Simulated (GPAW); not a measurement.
# Optical response of MnHg, part 2 of 2

Aim: the dielectric function of MnHg, and the optical constants that follow from it.

GPAW 26.7.0; DFT, RPBE, plane-wave PAW (GPAW data sets), scalar-relativistic, RPA, optical limit.

So far. Step 2 (Ground state): There are states at the Fermi level within the smearing, so the occupations stay smeared and the carriers get a Drude term.

## (4) Dielectric function, RPA

Transitions between filled and empty bands, summed over the zone, give the optical response, so mesh, band count and broadening shape it.

The induced potential is part of this response.

This step: DFT, RPBE, plane-wave PAW (GPAW data sets), scalar-relativistic, RPA, optical limit (GPAW 26.7.0).

df.py

```python
from gpaw.response.df import DielectricFunction

df = DielectricFunction('full.gpw', frequencies={'type': 'nonlinear', 'domega0': 0.03, 'omega2': 8},
                        ecut=50,
                        eta=0.05,
                        nbands=37,
                        rate=0.05,
                        txt='df.txt')
for direction in ['x', 'z']:
    df.get_dielectric_function(xc='RPA', direction=direction, filename=f'df_{direction}.csv')
```

Started as:

```bash
$ OMP_NUM_THREADS=1 python df.py
```

Numbers of over 12 decimals in the logs are rounded to 6 here.

Output:

```text
Using integrator: PointIntegrator
NonLinearFrequencyDescriptor(from 0.000 to 116.147 eV, 553 points)
Nonperiodic BCs:  [False False False]
Using integrator: PointIntegrator
NonLinearFrequencyDescriptor(from 0.000 to 116.147 eV, 553 points)
Nonperiodic BCs:  [False False False]
Using integrator: PointIntegrator

Calculating chi0 body with:
    Ground state adapter containing:
    Number of spins: 2
    Number of kpoints: 1728
    Number of irreducible kpoints: 196
    Number of completely occupied states: 13
    Number of partially occupied states: 19

    Linear response parametrization:
    q_c: [0.0, 0.0, 0.0]
    Number of frequency points: 553
    Planewave cutoff: 50.0
    Number of bands: 37
    Number of planewaves: 27
    Broadening (eta): 0.05

Integrating chi0 body.

Symmetries of q_c:
    Direct symmetries (Uq -> q): 16
    Indirect symmetries (TUq -> q): 0
In total 16 allowed symmetries.

196 groups of equivalent kpoints. 88.657407% reduction.

Integral kind: spectral function

Calculating chi0 optical extensions with:
    Ground state adapter containing:
    Number of spins: 2
    Number of kpoints: 1728
    Number of irreducible kpoints: 196
    Number of completely occupied states: 13
    Number of partially occupied states: 19

    Linear response parametrization:
    Number of frequency points: 553
    Planewave cutoff: 50.0
    Number of bands: 37
    Number of planewaves: 27
    Broadening (eta): 0.05
Integrating chi0 head and wings.

Symmetries of q_c:
    Direct symmetries (Uq -> q): 16
    Indirect symmetries (TUq -> q): 0
In total 16 allowed symmetries.

196 groups of equivalent kpoints. 88.657407% reduction.

Integral kind: spectral function wings

Calculating drude chi0 with:
    Number of frequency points:553
    Plasma frequency decay rate: 0.05 eV

    Ground state adapter containing:
    Number of spins: 2
    Number of kpoints: 1728
    Number of irreducible kpoints: 196
    Number of completely occupied states: 13
    Number of partially occupied states: 19

Symmetries of q_c:
    Direct symmetries (Uq -> q): 16
    Indirect symmetries (TUq -> q): 0
In total 16 allowed symmetries.

196 groups of equivalent kpoints. 88.657407% reduction.

Integral kind: intraband
Plasma frequency:
[[7.23-0.j 0.  +0.j 0.  +0.j]
 [0.  +0.j 7.23-0.j 0.  +0.j]
 [0.  +0.j 0.  +0.j 6.78-0.j]]
```

Wall time 54 s (1 thread of Arm Neoverse V2, shared host); peak memory 0.29 GiB.

Some rows of df_x.csv (energy; Re and Im without local fields; Re and Im with them):

```text
0.000000, 21034.340366, -0.000000, 21033.925635, -0.000000
0.555532, -156.608197, 47.815633, -156.818841, 47.657974
1.143969, -34.043637, 16.980744, -34.309809, 16.792637
1.768324, -7.400918, 10.094177, -7.365431, 9.861491
2.431988, -1.939442, 7.663266, -1.924616, 7.546895
3.138794, 0.994031, 11.520919, 1.097210, 11.501959
3.893091, 4.797666, 12.044104, 4.821484, 11.885081
4.699832, -9.236498, 13.494839, -9.139631, 14.191535
5.564682, -4.507823, 5.071415, -4.969249, 5.177508
6.494155, -3.593737, 3.367946, -3.683962, 3.255250
7.495775, -1.594245, 2.577644, -1.881578, 2.406123
8.578281, -1.829688, 2.353167, -1.714715, 2.322693
9.751884, -0.963721, 1.046455, -1.047272, 0.980057
11.028587, -0.321231, 1.025299, -0.391056, 0.969711
12.422601, -0.062035, 1.034424, -0.081372, 0.938808
13.950874, 0.144772, 0.988427, 0.112359, 0.889948
15.633783, 0.102871, 0.725282, 0.095214, 0.660783
17.496047, 0.263642, 0.662164, 0.289059, 0.595067
19.567954, 0.478051, 0.743939, 0.496839, 0.652094
```

The Im ε has structure finer than the step of the table below, so its rows give means over 0.5 eV, whole bins alone (the curve runs from 0.305 to 19.9 eV). Peaks (eV: height): E ∥ x 2.17: 14.5, 4.56: 19.3.

Sum at mesh points, not converged in k. Im ε against photon energy; means over each step:

```csv
photon energy (eV),E ∥ x,E ∥ z
1.0,19.1,18.2
1.5,9.29,9.18
2.0,11.3,11.1
2.5,8.93,8.96
3.0,10.3,10.2
3.5,9.63,9.52
4.0,12.1,12.0
4.5,14.5,14.5
5.0,7.43,7.49
5.5,4.76,4.78
6.0,4.06,4.00
6.5,3.38,3.39
7.0,3.34,3.26
7.5,2.36,2.33
8.0,2.13,2.15
8.5,2.36,2.31
9.0,1.73,1.72
9.5,1.17,1.19
10.0,1.07,1.09
10.5,1.17,1.13
11.0,0.959,0.964
11.5,0.914,0.903
12.0,0.925,0.923
12.5,0.960,0.940
13.0,0.936,0.949
13.5,0.900,0.888
14.0,0.911,0.908
14.5,0.945,0.952
15.0,0.888,0.894
15.5,0.760,0.753
16.0,0.675,0.672
16.5,0.688,0.717
17.0,0.646,0.648
17.5,0.577,0.576
18.0,0.541,0.531
18.5,0.577,0.589
19.0,0.605,0.631
19.5,0.651,0.632
```

Values under 1 per cm are given as 1; sum at mesh points, not converged in k. Table of absorption coefficient by photon energy:

```csv
photon energy (eV),E ∥ x (1/cm),E ∥ z (1/cm)
0.492,7.3e5,6.8e5
1.010,6.7e5,6.3e5
1.486,6.3e5,5.9e5
1.985,5.1e5,4.8e5
2.508,5.9e5,5.9e5
3.018,6.9e5,6.3e5
3.510,9.0e5,8.6e5
3.980,1.0e6,1.0e6
4.516,1.4e6,1.4e6
4.981,1.5e6,1.5e6
5.515,1.4e6,1.4e6
6.021,1.2e6,1.2e6
6.494,1.4e6,1.3e6
6.985,1.4e6,1.4e6
7.496,1.2e6,1.2e6
8.026,1.2e6,1.1e6
8.516,1.3e6,1.3e6
9.023,1.3e6,1.3e6
9.483,1.2e6,1.2e6
10.026,1.0e6,9.6e5
10.519,1.1e6,1.1e6
11.029,9.5e5,9.6e5
11.479,9.7e5,9.4e5
12.023,8.3e5,8.0e5
12.504,9.1e5,9.2e5
13.000,8.9e5,8.5e5
13.512,8.6e5,8.1e5
14.040,8.8e5,8.7e5
14.493,9.5e5,9.5e5
14.960,9.6e5,9.7e5
15.536,9.3e5,9.1e5
16.031,8.2e5,8.2e5
16.541,8.5e5,8.3e5
16.959,8.0e5,7.8e5
17.496,7.7e5,7.7e5
18.049,6.8e5,6.4e5
18.504,6.7e5,6.7e5
18.969,7.2e5,7.4e5
19.447,7.9e5,7.8e5
```

The Im ε, E ∥ x has structure finer than the step of the table below, so its rows give means over 0.5 eV, whole bins alone (the curve runs from 0.305 to 19.9 eV). Peaks (eV: height): without local fields 2.17: 14.6, 4.52: 19.0; with local fields 2.17: 14.5, 4.56: 19.3.

Sum at mesh points, not converged in k. The Im ε, E ∥ x by photon energy; means over each step:

```csv
photon energy (eV),without local fields,with local fields
1.0,19.3,19.1
1.5,9.55,9.29
2.0,11.5,11.3
2.5,9.04,8.93
3.0,10.4,10.3
3.5,9.67,9.63
4.0,12.2,12.1
4.5,14.3,14.5
5.0,7.12,7.43
5.5,4.65,4.76
6.0,4.28,4.06
6.5,3.57,3.38
7.0,3.39,3.34
7.5,2.50,2.36
8.0,2.32,2.13
8.5,2.42,2.36
9.0,1.73,1.73
9.5,1.21,1.17
10.0,1.15,1.07
10.5,1.18,1.17
11.0,1.01,0.959
11.5,0.978,0.914
12.0,1.03,0.925
12.5,1.04,0.960
13.0,1.00,0.936
13.5,0.991,0.900
14.0,1.01,0.911
14.5,1.03,0.945
15.0,0.986,0.888
15.5,0.831,0.760
16.0,0.754,0.675
16.5,0.770,0.688
17.0,0.718,0.646
17.5,0.640,0.577
18.0,0.611,0.541
18.5,0.660,0.577
19.0,0.688,0.605
19.5,0.736,0.651
```

The loss function −Im 1/ε at q → 0 has structure finer than the step of the table below, so its rows give means over 0.5 eV, whole bins alone (the curve runs from 0.305 to 19.9 eV). Peaks (eV: height): E ∥ x 16.03: 1.48; E ∥ z 12.02: 1.17, 12.67: 1.21, 13.34: 1.22, 15.63: 1.51, 16.03: 1.49, 17.28: 1.40.

Sum at mesh points, not converged in k. Loss function −Im 1/ε at q → 0 against energy loss; means over each step:

```csv
energy loss (eV),E ∥ x,E ∥ z
1.0,0.00833,0.0104
1.5,0.0342,0.0442
2.0,0.0770,0.0845
2.5,0.103,0.108
3.0,0.0967,0.0961
3.5,0.104,0.104
4.0,0.0803,0.0805
4.5,0.0651,0.0651
5.0,0.0685,0.0712
5.5,0.100,0.104
6.0,0.152,0.157
6.5,0.168,0.178
7.0,0.162,0.170
7.5,0.234,0.244
8.0,0.289,0.311
8.5,0.280,0.283
9.0,0.283,0.307
9.5,0.368,0.391
10.0,0.609,0.642
10.5,0.612,0.647
11.0,0.831,0.869
11.5,0.964,1.01
12.0,1.07,1.08
12.5,1.04,1.06
13.0,1.07,1.05
13.5,1.10,1.11
14.0,1.08,1.06
14.5,1.04,1.02
15.0,1.11,1.10
15.5,1.31,1.31
16.0,1.38,1.35
16.5,1.30,1.21
17.0,1.35,1.33
17.5,1.38,1.35
18.0,1.24,1.18
18.5,1.04,0.991
19.0,1.02,0.999
19.5,0.980,0.993
```

The reflectivity at normal incidence has structure finer than the step of the table below, so its rows give means over 0.5 eV, whole bins alone (the curve runs from 0.305 to 19.9 eV). Peaks (eV: height): E ∥ x 2.24: 58.9, 3.51: 47.5, 4.79: 68.9, 6.55: 58.7, 7.10: 57.4, 9.42: 52.4; E ∥ z 2.21: 56.1, 4.79: 69.2, 7.04: 56.9, 9.15: 50.1.

Sum at mesh points, not converged in k. Table of reflectivity at normal incidence by photon energy; means over each step:

```csv
photon energy (eV),E ∥ x (%),E ∥ z (%)
1.0,89.4,87.8
1.5,76.7,72.3
2.0,53.7,50.1
2.5,47.3,43.9
3.0,40.9,40.0
3.5,41.3,39.8
4.0,43.7,42.9
4.5,52.7,52.2
5.0,64.6,63.5
5.5,60.4,59.3
6.0,51.3,50.7
6.5,52.2,50.2
7.0,52.9,52.0
7.5,48.5,47.5
8.0,44.4,41.6
8.5,43.0,43.1
9.0,49.2,46.9
9.5,50.1,48.2
10.0,38.0,35.8
10.5,35.5,35.0
11.0,31.2,29.3
11.5,27.5,25.4
12.0,19.9,18.5
12.5,19.3,18.6
13.0,17.1,15.6
13.5,15.2,14.4
14.0,14.2,13.1
14.5,14.3,13.2
15.0,14.9,14.5
15.5,15.9,15.0
16.0,12.4,11.6
16.5,10.9,9.95
17.0,10.4,10.2
17.5,9.19,8.85
18.0,7.03,6.40
18.5,5.63,5.31
19.0,5.75,5.78
19.5,5.83,5.74
```

Optical constants at common wavelengths, from n + ik = √ε:

```csv
wavelength (nm),n x,k x,R (%) x,1/α x,n z,k z,R (%) z,1/α z
1550,1.50,8.766,92.8,14 nm,1.49,8.134,91.8,15 nm
1064,1.34,5.930,86.8,14 nm,1.33,5.500,85.1,15 nm
633,2.07,2.475,46.8,20 nm,2.28,2.302,43.2,22 nm
532,1.62,2.766,55.3,15 nm,1.83,2.530,49.2,17 nm
450,2.03,1.949,37.5,18 nm,2.15,1.788,34.5,20 nm
365,2.43,2.131,40.4,14 nm,2.53,2.089,39.8,14 nm
248,1.24,2.966,64.1,6.7 nm,1.30,2.906,62.2,6.8 nm
```

A polished face would reflect 51 % of daylight and look faintly yellow-green (CIE x = 0.329, y = 0.362 under D65).

## (5) Outcome

At this level (RPBE, RPA) MnHg is a metal. The mesh is too coarse to trust the carriers' weight, the reflectivity or the colour to better than tens of per cent. A polished face would reflect 51 % of daylight and look faintly yellow-green (CIE x = 0.329, y = 0.362 under D65). The carriers' damping of 0.05 eV is typed, not computed; it shapes the response at the lowest energies. Spin-orbit coupling is left out although heavy atoms are present. The magnetic state comes from one start and need not be the lowest. In this version of GPAW the matrix elements of the optical limit are incomplete, which can lower ε − 1 by up to a tenth where first-row anions or d states rule, and shift it by more in d metals. GPAW's carrier term has the form −ωp²/(ω + i·rate)², which damps like twice the rate and fails at low energy, so the curves leave the lowest energies out. The sum runs over mesh points 0.16 Å⁻¹ apart with no interpolation, so peaks are partly noise of the mesh, and the Drude plasma energy, a sum over the Fermi surface, isn't converged.

[Machine, clock and banner lines and Python warnings are left out of the logs.]

[Logs are printed without paths, hosts, clocks, repeated set-up lines and the standing remarks that a program may print on its own settings, such as how far it seeks lower states.]

[Hosts, paths, dates, database ids (printed as entryN), source tags and the programs' standing remarks are cut or masked in the printed files.]
